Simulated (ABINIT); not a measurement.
# Quasiparticle gap of WSe2 (P6_3/mmc) in ABINIT

Aim: the G0W0 gap of WSe2 (P6_3/mmc) on PBE, step by step.

Calculated with ABINIT 10.8.3; PBE and many-body steps on it, plane waves.

The database entry behind the starting cell differs from later determinations by our own check (a about 0.2 % long), so it need not match the best structure at ambient conditions.

## (1) Set-up

Symmetry: P6_3/mmc, No. 194, hexagonal system. The conventional cell has a = 3.290 Å, b = 3.290 Å, c = 12.970 Å, α = 90.00°, β = 90.00°, γ = 120.00°. W has 6 Se at 2.53 Å nearest. Nearest to Se lie 3 W at 2.53 Å. Farther neighbours and most contacts between anions are not listed.

The cell and positions come from the Crystallography Open Database and are kept as given unless a step says otherwise. Spin-orbit coupling is left out unless a step names it.

## (2) Ground state

This step: ABINIT 10.8.3; DFT, PBE, plane waves, norm-conserving pseudopotentials.

The ground-state density comes first.

The input, run.abi:

```
acell 3*1.0 Angstrom
rprim 
  3.290000000028 -0.000000000007 0.000000000000
  -1.645000000008 2.849223578479 0.000000000000
  0.000000000000 0.000000000000 12.970000000000
ntypat 2
znucl 74 34
natom 6
typat 1 1 2 2 2 2
xred 
  0.333333333333 0.666666666667 0.250000000000
  0.666666666667 0.333333333333 0.750000000000
  0.333333333333 0.666666666667 0.621000000000
  0.666666666667 0.333333333333 0.121000000000
  0.333333333333 0.666666666667 0.879000000000
  0.666666666667 0.333333333333 0.379000000000
pp_dirpath "pseudos"
pseudos "W.upf, Se.upf"
ecut 58
ngkpt 6 6 2
nshiftk 1
shiftk 0 0 0
kptopt 1
chksymbreak 0
nband 69
occopt 1
tolvrs 1e-08
nstep 60
prtwf 0
indata_prefix "in"
outdata_prefix "out"
tmpdata_prefix "tmp"
```

Started as:

```sh
$ OMP_NUM_THREADS=1 mpirun -n 4 abinit run.abi > log
```

Numbers of over 12 decimals in the logs are rounded to 6 here.

Output:

```text
.Version 10.8.3 of ABINIT. v10.8.2 released Aug 2026.

 Symmetries : space group P6_3/m m c (#194); Bravais hP (primitive hexag.)
================================================================================
 Values of the parameters that define the memory need of the present run
     intxc =       0    ionmov =       0      iscf =       7    lmnmax =       8
     lnmax =       8     mgfft =     180  mpssoang =       4    mqgrid =    8403
     natom =       6  nloc_mem =       1    nspden =       1   nspinor =       1
    nsppol =       1      nsym =      24    n1xccc =    2501    ntypat =       2
    occopt =       1   xclevel =       2
-    mband =          69        mffmem =           1         mkmem =           4
       mpw =       17347          nfft =      364500          nkpt =          14
================================================================================
  Rough estimation (10% accuracy) of disk space for files :
================================================================================

--------------------------------------------------------------------------------
------------- Echo of variables that govern the present computation ------------
--------------------------------------------------------------------------------
 -outvars: echo values of preprocessed input variables --------
            acell      1.8897261259E+00  1.8897261259E+00  1.8897261259E+00 Bohr

      chksymbreak           0
             ecut      5.80000000E+01 Hartree
-          fftalg         312

              ixc     -101130
              kpt      0.00000000E+00  0.00000000E+00  0.00000000E+00
                       1.66666667E-01  0.00000000E+00  0.00000000E+00
                       3.33333333E-01  0.00000000E+00  0.00000000E+00
                       5.00000000E-01  0.00000000E+00  0.00000000E+00
                       1.66666667E-01  1.66666667E-01  0.00000000E+00
                       3.33333333E-01  1.66666667E-01  0.00000000E+00
                       3.33333333E-01  3.33333333E-01  0.00000000E+00
                       0.00000000E+00  0.00000000E+00  5.00000000E-01
                       1.66666667E-01  0.00000000E+00  5.00000000E-01
                       3.33333333E-01  0.00000000E+00  5.00000000E-01
                       5.00000000E-01  0.00000000E+00  5.00000000E-01
[...]
kptrlatt        6    0    0      0    6    0      0    0    2
          kptrlen      3.73031937E+01
P           mkmem           4
            natom           6
            nband          69
            ngfft          45      45     180
             nkpt          14
            nstep          60
             nsym          24
           ntypat           2
              occ      2.000000  2.000000  2.000000  2.000000  2.000000  2.000000
                       2.000000  2.000000  2.000000  2.000000  2.000000  2.000000
                       2.000000  2.000000  2.000000  2.000000  2.000000  2.000000
                       2.000000  2.000000  2.000000  2.000000  2.000000  2.000000
                       2.000000  2.000000  2.000000  2.000000  2.000000  2.000000
                       2.000000  2.000000  2.000000  2.000000  2.000000  2.000000
                       2.000000  2.000000  2.000000  2.000000  2.000000  2.000000
                       2.000000  2.000000  2.000000  2.000000  2.000000  2.000000
                       2.000000  2.000000  2.000000  2.000000  2.000000  2.000000
                       2.000000  2.000000  2.000000  2.000000  2.000000  2.000000
                       2.000000  2.000000  0.000000  0.000000  0.000000  0.000000
[...]
prtwf           0
            rprim      3.2900000000E+00 -7.0000000000E-12  0.0000000000E+00
[...]
spgroup         194

           tolvrs      1.00000000E-08

             xred      3.3333333333E-01  6.6666666667E-01  2.5000000000E-01
[...]
znucl       74.00000   34.00000

================================================================================

 chkinp: Checking input parameters for consistency.

================================================================================
== DATASET  1 ==================================================================
-   mpi_nproc: 4, omp_nthreads: 1 (-1 if OMP is not activated)

--- !DatasetInfo
iteration_state: {dtset: 1, }
dimensions: {natom: 6, nkpt: 14, mband: 69, nsppol: 1, nspinor: 1, nspden: 1, mpw: 17347, }
cutoff_energies: {ecut:  58.0, pawecutdg:  -1.0, }
electrons: {nelect:   1.24000000E+02, charge:   0.00000000E+00, occopt:   1.00000000E+00, tsmear:   1.00000000E-02, }

 Real(R)+Recip(G) space primitive vectors, cartesian coordinates (Bohr,Bohr^-1):
 R(1)=  6.2171990  0.0000000  0.0000000  G(1)=  0.1608441  0.0928634  0.0000000
 R(2)= -3.1085995  5.3842522  0.0000000  G(2)=  0.0000000  0.1857268  0.0000000
 R(3)=  0.0000000  0.0000000 24.5097479  G(3)=  0.0000000  0.0000000  0.0408001
 Unit cell volume ucvol=  8.2046301E+02 bohr^3
 Angles (23,13,12)=  9.00000000E+01  9.00000000E+01  1.20000000E+02 degrees

 getcut: wavevector=  0.0000  0.0000  0.0000  ngfft=  45  45 180
         ecut(hartree)=     58.000   => boxcut(ratio)=   2.06433

--- Pseudopotential description ------------------------------------------------
[...]
Cartesian components of stress tensor (hartree/bohr^3)
  sigma(1 1)= -1.15630396E-04  sigma(3 2)=  0.00000000E+00
  sigma(2 2)= -1.15630396E-04  sigma(3 1)=  0.00000000E+00
  sigma(3 3)= -1.49125236E-04  sigma(2 1)=  0.00000000E+00

--- !ResultsGS
iteration_state: {dtset: 1, }
comment   : Summary of ground state results
lattice_vectors:
- [  6.2171990,  -0.0000000,   0.0000000, ]
- [ -3.1085995,   5.3842522,   0.0000000, ]
- [  0.0000000,   0.0000000,  24.5097479, ]
lattice_lengths: [   6.21720,    6.21720,   24.50975, ]
lattice_angles: [ 90.000,  90.000, 120.000, ] # degrees, (23, 13, 12)
lattice_volume:   8.2046301E+02
convergence: {deltae:  1.176E-10, res2:  7.446E-09, residm:  3.605E-03, diffor: null, }
etotal    :  -1.50487545E+03
entropy   :   0.00000000E+00
fermie    :   3.61147283E-01
cartesian_stress_tensor: # hartree/bohr^3
- [ -1.15630396E-04,   0.00000000E+00,   0.00000000E+00, ]
- [  0.00000000E+00,  -1.15630396E-04,   0.00000000E+00, ]
- [  0.00000000E+00,   0.00000000E+00,  -1.49125236E-04, ]
pressure_GPa:   3.7304E+00
xred      :
- [  3.3333E-01,   6.6667E-01,   2.5000E-01,  W]
- [  6.6667E-01,   3.3333E-01,   7.5000E-01,  W]
- [  3.3333E-01,   6.6667E-01,   6.2100E-01, Se]
- [  6.6667E-01,   3.3333E-01,   1.2100E-01, Se]
- [  3.3333E-01,   6.6667E-01,   8.7900E-01, Se]
- [  6.6667E-01,   3.3333E-01,   3.7900E-01, Se]
cartesian_forces: # hartree/bohr
- [  1.85870451E-27,   7.52019979E-27,   7.22801448E-20, ]
- [  1.83704970E-27,   7.38267328E-27,   7.22801448E-20, ]
- [ -9.23938554E-27,  -1.81284949E-26,  -3.50345895E-03, ]
- [ -9.23938554E-27,   2.66801436E-26,  -3.50345895E-03, ]
- [ -9.23938554E-27,  -1.17272609E-26,   3.50345895E-03, ]
- [  2.40224024E-26,  -1.17272609E-26,   3.50345895E-03, ]
force_length_stats: {min:   7.22801448E-20, max:   3.50345895E-03, mean:   2.33563930E-03, }

 Integrated electronic density in atomic spheres:
 ------------------------------------------------
 Atom  Sphere_radius  Integrated_density
[...]
================================================================================

 ----iterations are completed or convergence reached----

 Mean square residual over all n,k,spin=   66.756E-07; max=  36.048E-04
 reduced coordinates (array xred) for    6 atoms
[...]
0.666666666667      0.333333333333      0.750000000000
       0.333333333333      0.666666666667      0.621000000000
       0.666666666667      0.333333333333      0.121000000000
       0.333333333333      0.666666666667      0.879000000000
       0.666666666667      0.333333333333      0.379000000000
 rms dE/dt=  4.0479E-02; max dE/dt=  8.5869E-02; dE/dt below (all hartree)
    1      -0.000000000000     -0.000000000000      0.000000000000
    2       0.000000000000      0.000000000000      0.000000000000
    3       0.000000000000      0.000000000000      0.085868895552
    4       0.000000000000     -0.000000000000      0.085868895552
    5       0.000000000000      0.000000000000     -0.085868895552
    6      -0.000000000000      0.000000000000     -0.085868895552

 cartesian coordinates (angstrom) at end:
    1      4e-12     1.899482     3.242500
    2      1.645000     0.949741     9.727500
    3      4e-12     1.899482     8.054370
    4      1.645000     0.949741     1.569370
[...]
cartesian forces (hartree/bohr) at end:
[...]
frms,max,avg= 1.6515464E-03 3.5034590E-03   0.000E+00  0.000E+00  0.000E+00 h/b

 cartesian forces (eV/Angstrom) at end:
[...]
2      0.000000     0.000000     0.000000
    3     -0.000000    -0.000000    -0.180155
    4     -0.000000     0.000000    -0.180155
    5     -0.000000    -0.000000     0.180155
    6      0.000000    -0.000000     0.180155
 frms,max,avg= 8.4925930E-02 1.8015510E-01   0.000E+00  0.000E+00  0.000E+00 e/A
 length scales=  1.889726125908  1.889726125908  1.889726125908 bohr
              =  1.000000000000  1.000000000000  1.000000000000 angstroms
 prteigrs : about to open file out_EIG
 Fermi (or HOMO) energy (hartree) =   0.36115   Average Vxc (hartree)=  -0.41983
 Eigenvalues (hartree) for nkpt=  14  k points:
 kpt#   1, nband= 69, wtk=  0.01389, kpt=  0.0000  0.0000  0.0000 (reduced coord)
  -7.29039   -7.29039   -7.29039   -7.29039   -5.06693   -5.06693   -5.06693   -5.06693
  -5.06693   -5.06693   -5.06693   -5.06693   -5.06548   -5.06548   -5.06548   -5.06548
  -2.37091   -2.37091   -1.39916   -1.39916   -1.39916   -1.39916   -1.39914   -1.39914
  -1.39913   -1.39913   -1.39792   -1.39792   -1.39791   -1.39791   -1.39788   -1.39788
  -1.39787   -1.39787   -1.39745   -1.39744   -1.39737   -1.39736   -1.05694   -1.05694
  -1.05194   -1.05194   -1.05194   -1.05194   -0.20054   -0.19132   -0.15729   -0.14185
   0.09886    0.13946    0.22806    0.26311    0.26311    0.26375    0.26375    0.30412
   0.30412    0.30615    0.30615    0.32068    0.32183    0.36115    0.45820    0.45846
   0.46005    0.46121    0.46151    0.46584    0.46920
 prteigrs : prtvol=0 or 1, do not print more k-points.

--- !EnergyTerms
iteration_state     : {dtset: 1, }
comment             : Components of total free energy in Hartree
kinetic             :  6.25794027482691E+02
hartree             :  5.72117172781043E+02
xc                  : -1.48629641281263E+02
Ewald energy        : -7.08466026466593E+02
psp_core            :  1.88883512588344E+01
local_psp           : -1.54329264058837E+03
non_local_psp       : -3.21286693528143E+02
total_energy        : -1.50487545034180E+03
total_energy_eV     : -4.09497471313454E+04
band_energy         : -2.52458523383586E+02

 Cartesian components of stress tensor (hartree/bohr^3)
  sigma(1 1)= -1.15630396E-04  sigma(3 2)=  0.00000000E+00
  sigma(2 2)= -1.15630396E-04  sigma(3 1)=  0.00000000E+00
  sigma(3 3)= -1.49125236E-04  sigma(2 1)=  0.00000000E+00

-Cartesian components of stress tensor (GPa)         [Pressure=  3.7304E+00 GPa]
- sigma(1 1)= -3.40196370E+00  sigma(3 2)=  0.00000000E+00
- sigma(2 2)= -3.40196370E+00  sigma(3 1)=  0.00000000E+00
- sigma(3 3)= -4.38741591E+00  sigma(2 1)=  0.00000000E+00

== END DATASET(S) ==============================================================
================================================================================

 -outvars: echo values of variables after computation  --------
           etotal     -1.5048754503E+03
            nband          69
             nkpt          14
          spgroup         194
 [... the other variables as echoed above ...]

 Calculation completed.
```

Elapsed: 4.2 min, on 4 MPI ranks of Arm Neoverse V2, shared host; peak memory 0.95 GiB; 17 min of CPU time.

This step gave:

| Item | Value |
| --- | --- |
| total energy | -40949.7471 eV |
| gap | 0.9782 eV |
| k of the valence top | 0, 0, 0 |
| k of the conduction bottom | 0.1667, 0.1667, 0 |
| least direct gap | 1.524 eV |
| pressure | 3.730 GPa |

The gap is indirect, with the least direct gap 0.55 eV higher.

The cutoff was set for levels, not for stress, so the pressure can be off by some GPa.

## (3) Empty states on the mesh, 3×3×1 mesh, 190 bands

The sums over transitions need many empty states on a uniform mesh; this step solves for them.

Changes to run.abi since step 2:

```diff
@@ -19,3 +19,3 @@
 ecut 58
-ngkpt 6 6 2
+ngkpt 3 3 1
 nshiftk 1
@@ -24,7 +24,10 @@
 chksymbreak 0
-nband 69
-occopt 1
-tolvrs 1e-08
+iscf -2
+irdden 1
+istwfk *1
+nband 190
+nbdbuf 16
+tolwfr 1e-09
 nstep 60
-prtwf 0
+prtvol 0
 indata_prefix "in"
```

Started as:

```sh
$ OMP_NUM_THREADS=1 mpirun -n 3 abinit run.abi > log
```

Output:

```text
.Version 10.8.3 of ABINIT. v10.8.2 released Aug 2026.

 Symmetries : space group P6_3/m m c (#194); Bravais hP (primitive hexag.)
[... echo of the input left out ...]
== DATASET  1 ==================================================================
-   mpi_nproc: 3, omp_nthreads: 1 (-1 if OMP is not activated)

--- !DatasetInfo
iteration_state: {dtset: 1, }
dimensions: {natom: 6, nkpt: 3, mband: 190, nsppol: 1, nspinor: 1, nspden: 1, mpw: 17365, }
cutoff_energies: {ecut:  58.0, pawecutdg:  -1.0, }
electrons: {nelect:   1.24000000E+02, charge:   0.00000000E+00, occopt:   1.00000000E+00, tsmear:   1.00000000E-02, }

 Real(R)+Recip(G) space primitive vectors, cartesian coordinates (Bohr,Bohr^-1):
 R(1)=  6.2171990  0.0000000  0.0000000  G(1)=  0.1608441  0.0928634  0.0000000
 R(2)= -3.1085995  5.3842522  0.0000000  G(2)=  0.0000000  0.1857268  0.0000000
 R(3)=  0.0000000  0.0000000 24.5097479  G(3)=  0.0000000  0.0000000  0.0408001
 Unit cell volume ucvol=  8.2046301E+02 bohr^3
 Angles (23,13,12)=  9.00000000E+01  9.00000000E+01  1.20000000E+02 degrees

 getcut: wavevector=  0.0000  0.0000  0.0000  ngfft=  45  45 180
         ecut(hartree)=     58.000   => boxcut(ratio)=   2.06433

--- Pseudopotential description ------------------------------------------------
- W Generated using ONCVPSP code by D. R. Hamann
- 74.00000  14.00000  171031                  znucl, zion, pspdat
12 -101130 3 -1 1396                          pspcod,pspxc,lmax,lloc,mmax
     nproj     2     2     2     2
  pspatm : epsatm=   11.70739509
         --- l  ekb(1:nproj) -->
             0   12.992056    1.844411
             1    9.080024    1.409692
             2    4.470007    0.514403
[...]
pspatm: atomic psp has been read  and splines computed

- Se Generated using ONCVPSP code by D. R. Hamann
- 34.00000  24.00000  171031                  znucl, zion, pspdat
12 -101130 2 -1 1214                          pspcod,pspxc,lmax,lloc,mmax
     nproj     2     2     2     0
  pspatm : epsatm=   25.39064422
         --- l  ekb(1:nproj) -->
[...]
pspatm: atomic psp has been read  and splines computed

--------------------------------------------------------------------------------

================================================================================
 prteigrs : about to open file out_EIG
 Non-SCF case, kpt    1 (  0.00000  0.00000  0.00000), residuals and eigenvalues=
  5.31E-10  5.33E-10  5.37E-10  5.45E-10  9.50E-10  1.73E-10  1.73E-10  1.84E-10
  1.99E-10  1.65E-10  1.56E-10  1.96E-10  2.02E-10  2.19E-10  9.88E-10  1.75E-10
  5.23E-10  3.66E-10  6.16E-10  7.44E-10  9.14E-10  7.75E-10  5.92E-10  6.11E-10
[...]
1.79E-04  5.53E-05  1.35E-04  6.82E-04  9.16E-04  8.89E-04
 -7.2904E+00 -7.2904E+00 -7.2904E+00 -7.2904E+00 -5.0669E+00 -5.0669E+00
 -5.0669E+00 -5.0669E+00 -5.0669E+00 -5.0669E+00 -5.0669E+00 -5.0669E+00
[...]
2.1854E+00  2.1906E+00  2.2269E+00  2.2515E+00  2.2516E+00  2.2603E+00
  2.2641E+00  2.2670E+00  2.2773E+00  2.2855E+00
 prteigrs : prtvol=0 or 1, do not print more k-points.

--- !ResultsGS
iteration_state: {dtset: 1, }
comment   : Summary of ground state results
lattice_vectors:
- [  6.2171990,  -0.0000000,   0.0000000, ]
- [ -3.1085995,   5.3842522,   0.0000000, ]
- [  0.0000000,   0.0000000,  24.5097479, ]
lattice_lengths: [   6.21720,    6.21720,   24.50975, ]
lattice_angles: [ 90.000,  90.000, 120.000, ] # degrees, (23, 13, 12)
lattice_volume:   8.2046301E+02
convergence: {deltae:  0.000E+00, res2:  0.000E+00, residm:  9.877E-10, diffor:  0.000E+00, }
etotal    :  -1.50487545E+03
entropy   :   0.00000000E+00
fermie    :   3.61147283E-01
cartesian_stress_tensor: null
pressure_GPa: null
xred      :
- [  3.3333E-01,   6.6667E-01,   2.5000E-01,  W]
- [  6.6667E-01,   3.3333E-01,   7.5000E-01,  W]
- [  3.3333E-01,   6.6667E-01,   6.2100E-01, Se]
- [  6.6667E-01,   3.3333E-01,   1.2100E-01, Se]
- [  3.3333E-01,   6.6667E-01,   8.7900E-01, Se]
- [  6.6667E-01,   3.3333E-01,   3.7900E-01, Se]
cartesian_forces: null
force_length_stats: {min: null, max: null, mean: null, }

 Integrated electronic density in atomic spheres:
 ------------------------------------------------
 Atom  Sphere_radius  Integrated_density
[...]
================================================================================

 ----iterations are completed or convergence reached----

 Mean square residual over all n,k,spin=   42.460E-11; max=  98.770E-11
 reduced coordinates (array xred) for    6 atoms
[...]
0.333333333333      0.666666666667      0.879000000000
       0.666666666667      0.333333333333      0.379000000000

 cartesian coordinates (angstrom) at end:
    1      4e-12     1.899482     3.242500
    2      1.645000     0.949741     9.727500
    3      4e-12     1.899482     8.054370
    4      1.645000     0.949741     1.569370
    5      4e-12     1.899482    11.400630
    6      1.645000     0.949741     4.915630
 length scales=  1.889726125908  1.889726125908  1.889726125908 bohr
              =  1.000000000000  1.000000000000  1.000000000000 angstroms
 prteigrs : about to open file out_EIG
 Eigenvalues (hartree) for nkpt=   3  k points:
 kpt#   1, nband=190, wtk=  0.11111, kpt=  0.0000  0.0000  0.0000 (reduced coord)
[...]
2.00544    2.00544    2.00722    2.00722    2.03998    2.09084    2.14343    2.14343
   2.17516    2.17564    2.17564    2.18537    2.18537    2.19063    2.22691    2.25147
   2.25164    2.26027    2.26407    2.26701    2.27726    2.28548
 prteigrs : prtvol=0 or 1, do not print more k-points.

== END DATASET(S) ==============================================================
================================================================================

 -outvars: echo values of variables after computation  --------
            nband         190
             nkpt           3
          spgroup         194
 [... the other variables as echoed above ...]

 Calculation completed.
```

Elapsed: 2.5 min, on 3 MPI ranks; peak memory 0.51 GiB.

This step gave:

```yaml
gap: 1.330 eV
k_of_the_valence_top: 0, 0, 0
k_of_the_conduction_bottom: 0.3333, 0.3333, 0
least_direct_gap: 1.524 eV
k_points_computed: 3
lowest_point_of_the_top_converged_band_above_the_valence_top: 43.62 eV
```

On this mesh the gap is 1.330 eV. The earlier step found 0.978 eV, so this mesh misses an edge.

[end of part 1 of 2]

[Paths, hosts, dates, memory and timing lines, banners, echoed tables and standing remarks are left out of the program output.]

[Logs are printed without paths, hosts, clocks, repeated set-up lines and the standing remarks that a program may print on its own settings, such as how far it seeks lower states.]

[Runs of the session that timed out or met a known fault of the program may be left out.]

[Hosts, paths, dates, database ids (printed as entryN), source tags and the programs' standing remarks are cut or masked in the printed files.]

[G0W0 gaps are taken among the corrected bands and points alone; a level outside them can change the order at an edge.]

[Where the unnamed code stands beside ABINIT at settings called matched, ABINIT's density can come from a denser mesh and the files from another edition; pairs whose starting gaps differed by over 0.03 eV were left out, so agreement reads better than it is.]
